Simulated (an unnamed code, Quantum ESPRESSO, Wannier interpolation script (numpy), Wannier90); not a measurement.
# Berry curvature and Hall response of MnPd, part 3 of 3

How large a transverse current does the Berry curvature of MnPd drive, and how does it follow the filling?

unnamed code; PBE, plane waves, spinors with spin–orbit coupling; Wannier interpolation.

So far. Step 4 (Sums over the zone): On the meshes from coarse to fine the spin Hall component z:xy at 100 K reads 170, 105 and 58 (hbar/e) S/cm. The last step changes it by about 83 %, so the sum is not converged. Step 5 (A second gauge): On the same mesh the Hall value goes from -314 to -643 S/cm, a change of 105 %, on a mesh that isn't converged, so noise and choice aren't told apart. The Nernst value goes from 2.8 to -4.9 A/(m K).

## (6) A changed input

Level of this step: Wannier interpolation of PBE plane-wave DFT on spinors with spin-orbit coupling, norm-conserving fully relativistic potentials; rigid bands, intrinsic parts; majority spin along the axis (Wannier interpolation script (numpy)).

One choice of the model is changed to see whether the results hang on it: neither subspace iterations nor spread descent (projections alone).

Input file berry.in:

```
seed = w
model = projections
fermi_energy = 17.46899
temperature = 100
threads = 2
electrons = 17
moments = 0.000 0.000 3.740  -0.000 -0.000 0.417
meshes = 20 20 20  40 40 40
reduce_mesh = true
outer_window = 9.13 57.96
frozen_window = 9.13 20.47
start = atomic
broadening = 0.1
spread_steps = 0
subspace_iterations = 0
bands_file = bands.tsv
path = 0 0 0  0 0.5 0  0.5 0.5 0  0 0 0  0.5 0.5 0.5  0 0.5 0
check_window = 1.5
```

Launch:

```console
python berry.py berry.in
```

Log:

```text
Wannier interpolation of Berry-phase quantities

 bands 86, functions 36, k-points 125 (5 5 5), neighbours 6
 states in the outer window: 63 to 69; frozen: 20 to 24
 subspace: Omega_I = 28.7018 A^2 [...]; least singular value of the projections 5.08e-02; [...]; share on the trial orbitals 0.9992
 total spread 53.3971 A^2
   n      centre (A)                     spread (A^2)
   1    0.0000    0.0000    0.0000     2.2047
   2    0.0000    0.0000    0.0000     2.2965
   3    0.0000    0.0000    0.0000     2.0981
   4    0.0000    0.0000    0.0000     2.1683
   5    0.0000    0.0000    0.0000     2.0981
   6    0.0000    0.0000    0.0000     2.1683
[...]
sums are averaged over 16 operations of the point group (8 with time reversal)
 Fermi level of the model for 17 electrons at 100 K: 17.4208 eV (-48 meV from the typed one)

 bands on the path within 1.5 eV of the Fermi level: miss against the run's own, r.m.s. 83.0 meV, largest 549 meV (791 levels)
 model ready after 5 s

 anomalous Hall conductivity at the Fermi level (S/cm)
   mesh            T = 0: yz          zx          xy    |  T: yz          zx          xy       seconds   points summed
   20   20   20          0.0         0.0        79.8  |         0.0         0.0        93.3      12.3      8000
   40   40   40          0.0         0.0       194.3  |         0.0         0.0       232.1      14.4      9375
 mesh 20 20 20: spin Hall z:xy x:yz y:zx     -36.5     825.0     912.1; orbital     376.0     468.5     422.7; Nernst   0.000   0.000   0.179
 mesh 40 40 40: spin Hall z:xy x:yz y:zx     -75.2     632.9     655.7; orbital      47.5     250.1     319.2; Nernst   0.000   0.000  -0.297
 largest part removed by the averaging on the shifted mesh 20 20 20 (noise of model and mesh): ahc 2, shc 409, ohc 350

 at the Fermi level, T = 100 K: states below 16.996, density of states 1.256 /eV a cell
 anomalous Nernst conductivity yz zx xy (A/(m K)):     0.000     0.000    -0.297
 plasma energies xx yy zz (eV):    6.222    6.222    6.070
 spin moment of the model (muB):    0.000    0.000    4.435
 orbital moment about the atoms (muB):   0.0000   0.0000   0.0414
 spin Hall conductivity ((hbar/e) S/cm); rows current, columns field
   x         0.0        0.0        0.0
             0.0        0.0      632.9
             0.0     -655.7        0.0
   y         0.0        0.0     -632.9
             0.0        0.0        0.0
           655.7        0.0        0.0
   z         0.0      -75.2        0.0
            75.2        0.0        0.0
             0.0        0.0        0.0
 orbital (atom-centred) Hall conductivity ((hbar/e) S/cm); rows current, columns field
   x         0.0        0.0        0.0
             0.0        0.0      250.1
             0.0     -319.2        0.0
   y         0.0        0.0     -250.1
             0.0        0.0        0.0
           319.2        0.0        0.0
   z         0.0       47.5        0.0
           -47.5        0.0        0.0
             0.0        0.0        0.0
[...]
done after 32 s
```

It took 32 s on 2 threads of Arm Neoverse V1, shared host; peak memory 0.57 GiB.

This step gave:

* gauge-invariant spread: 28.70 Å²
* miss along the path near the Fermi energy, r.m.s.: 0.08299 eV
* miss along the path near the Fermi energy, largest: 0.5493 eV
* total spread: 53.40 Å²

The miss along the path goes from 17 to 83 meV r.m.s. That is beyond the limits, so its sums don't count.

## (7) A changed input

One choice of the model is changed to see whether the results hang on it: a long subspace iteration.

Changes to berry.in since step 6:

```diff
@@ -11,6 +11,6 @@
 frozen_window = 9.13 20.47
+spread_steps = 150
 start = atomic
 broadening = 0.1
-spread_steps = 0
-subspace_iterations = 0
+subspace_iterations = 120
 bands_file = bands.tsv
```

Launch:

```console
python berry.py berry.in
```

Log:

```text
Wannier interpolation of Berry-phase quantities

 bands 86, functions 36, k-points 125 (5 5 5), neighbours 6
 states in the outer window: 63 to 69; frozen: 20 to 24
 subspace: Omega_I = 25.1182 A^2 after 56 iterations; least singular value of the projections 5.07e-02; spread descent 48 steps; share on the trial orbitals 0.9881
 total spread 40.8027 A^2
   n      centre (A)                     spread (A^2)
   1    0.0000    0.0000    0.0000     1.4288
   2    0.0000    0.0000    0.0000     1.3723
   3    0.0000    0.0000    0.0000     1.7346
   4    0.0000    0.0000    0.0000     1.8141
   5    0.0000    0.0000    0.0000     1.7347
   6    0.0000    0.0000    0.0000     1.8143
[...]
sums are averaged over 16 operations of the point group (8 with time reversal)
 Fermi level of the model for 17 electrons at 100 K: 17.3636 eV (-105 meV from the typed one)

 bands on the path within 1.5 eV of the Fermi level: miss against the run's own, r.m.s. 16.7 meV, largest 74 meV (781 levels)
 model ready after 25 s

 anomalous Hall conductivity at the Fermi level (S/cm)
   mesh            T = 0: yz          zx          xy    |  T: yz          zx          xy       seconds   points summed
   20   20   20          0.0         0.0       -16.0  |         0.0         0.0       -67.5      12.2      8000
   40   40   40          0.0         0.0      -648.2  |         0.0         0.0      -358.3      14.6      9375
 mesh 20 20 20: spin Hall z:xy x:yz y:zx     179.1     813.2    1006.9; orbital     327.9     437.5     352.8; Nernst   0.000   0.000   0.595
 mesh 40 40 40: spin Hall z:xy x:yz y:zx     132.3     482.2     642.2; orbital     282.0     395.6     365.8; Nernst   0.000   0.000   2.319
 largest part removed by the averaging on the shifted mesh 20 20 20 (noise of model and mesh): ahc 19, shc 274, ohc 238

 at the Fermi level, T = 100 K: states below 17.002, density of states 1.573 /eV a cell
 anomalous Nernst conductivity yz zx xy (A/(m K)):     0.000     0.000     2.319
 plasma energies xx yy zz (eV):    7.627    7.627    7.580
 spin moment of the model (muB):    0.000    0.000    4.465
 orbital moment about the atoms (muB):   0.0000   0.0000   0.0417
 spin Hall conductivity ((hbar/e) S/cm); rows current, columns field
   x         0.0        0.0        0.0
             0.0        0.0      482.2
             0.0     -642.2        0.0
   y         0.0        0.0     -482.2
             0.0        0.0        0.0
           642.2        0.0        0.0
   z         0.0      132.3        0.0
          -132.3        0.0        0.0
             0.0        0.0        0.0
 orbital (atom-centred) Hall conductivity ((hbar/e) S/cm); rows current, columns field
   x         0.0        0.0        0.0
             0.0        0.0      395.6
             0.0     -365.8        0.0
   y         0.0        0.0     -395.6
             0.0        0.0        0.0
           365.8        0.0        0.0
   z         0.0      282.0        0.0
          -282.0        0.0        0.0
             0.0        0.0        0.0
[...]
done after 52 s
```

Run time: 52 s. Hardware: 2 threads; peak memory 0.58 GiB.

Read from the output:

```
gauge-invariant spread                             : 25.12 Å²
miss along the path near the Fermi energy, r.m.s.  : 0.01673 eV
miss along the path near the Fermi energy, largest : 0.07432 eV
total spread                                       : 40.80 Å²
```

On the same mesh the Hall value goes from -314 to -358 S/cm, a change of 14 %, on a mesh that isn't converged, so noise and choice aren't told apart. The Nernst value goes from 2.8 to 2.3 A/(m K).

## (8) Summary of results

```yaml
state: ferromagnetic
anomalous_hall_conductivity_at_100_k_yz_zx_xy: 0, 0, 50 S/cm
anomalous_nernst_conductivity_at_100_k: 0, 0, 0.05 A/(m K), in doubt
spin_hall_conductivity_z_xy_spin_current_field_at_100_k: 58 (hbar/e) S/cm
wannier_functions: 36, miss along the path 17 meV r.m.s. near the Fermi energy
```

What this shows: At 100 K the intrinsic Hall conductivity along the spin axis is 50 S/cm (in doubt, see below). The spin Hall conductivity z:xy is 58 (hbar/e) S/cm (in doubt, see below). Two sets of Wannier functions give Hall values 51 % apart on the same mesh. In doubt: the Hall value (not converged in the mesh), the Nernst value (not converged in the mesh) and the spin Hall value (not converged in the mesh; on the coarsest mesh the averaging over the point group removed a part that isn't small against it). A shift of the Fermi energy by ±0.1 eV moves the largest component between -45.9 and 289 S/cm, so doping, disorder or another functional can change it much. The curvature on the map reaches about 167 Å². The search found 4 touching points with a Chern number within 0.2 eV of the Fermi energy; their charges sum to -2, so the list is not whole. The program's own scan, at 0 K and at its own Fermi energy (+123 meV from the script's), gives (0, 1, -67) S/cm (its stated error, up to 8.8, counts the sum alone), 148 S/cm from the script's 0 K value on the finest mesh. The script's fixed mesh converges poorly at 0 K, and the two use different Wannier functions. In the results only the spin Hall component with the spin along the moments is given; where spin–orbit splittings are small, it also hangs on the damping of close pairs (0.02 eV here). Only the intrinsic part is computed; wherever there are carriers, scattering adds side-jump and skew parts of either sign. The typed magnetic state was kept; it was not shown to be the lowest, and a real sample may order otherwise. The cell comes from a database of computed structures and need not be a phase that has been made.

[Logs and program files are shortened in this print: banners, set-up blocks, solver, clock and traceback lines can be left out without a mark of their own.]

[Logs are printed without paths, hosts, clocks, repeated set-up lines and the standing remarks that a program may print on its own settings, such as how far it seeks lower states.]

[Hosts, paths, dates, database ids (printed as entryN), source tags and the programs' standing remarks are cut or masked in the printed files.]

[Where a cell is said to come from a database of computed structures, the database is the Materials Project.]

[Lattice constants of own cells that a recipe calls measured were typed without a cited source.]

[This study's Quantum ESPRESSO runs used version 7.5.]
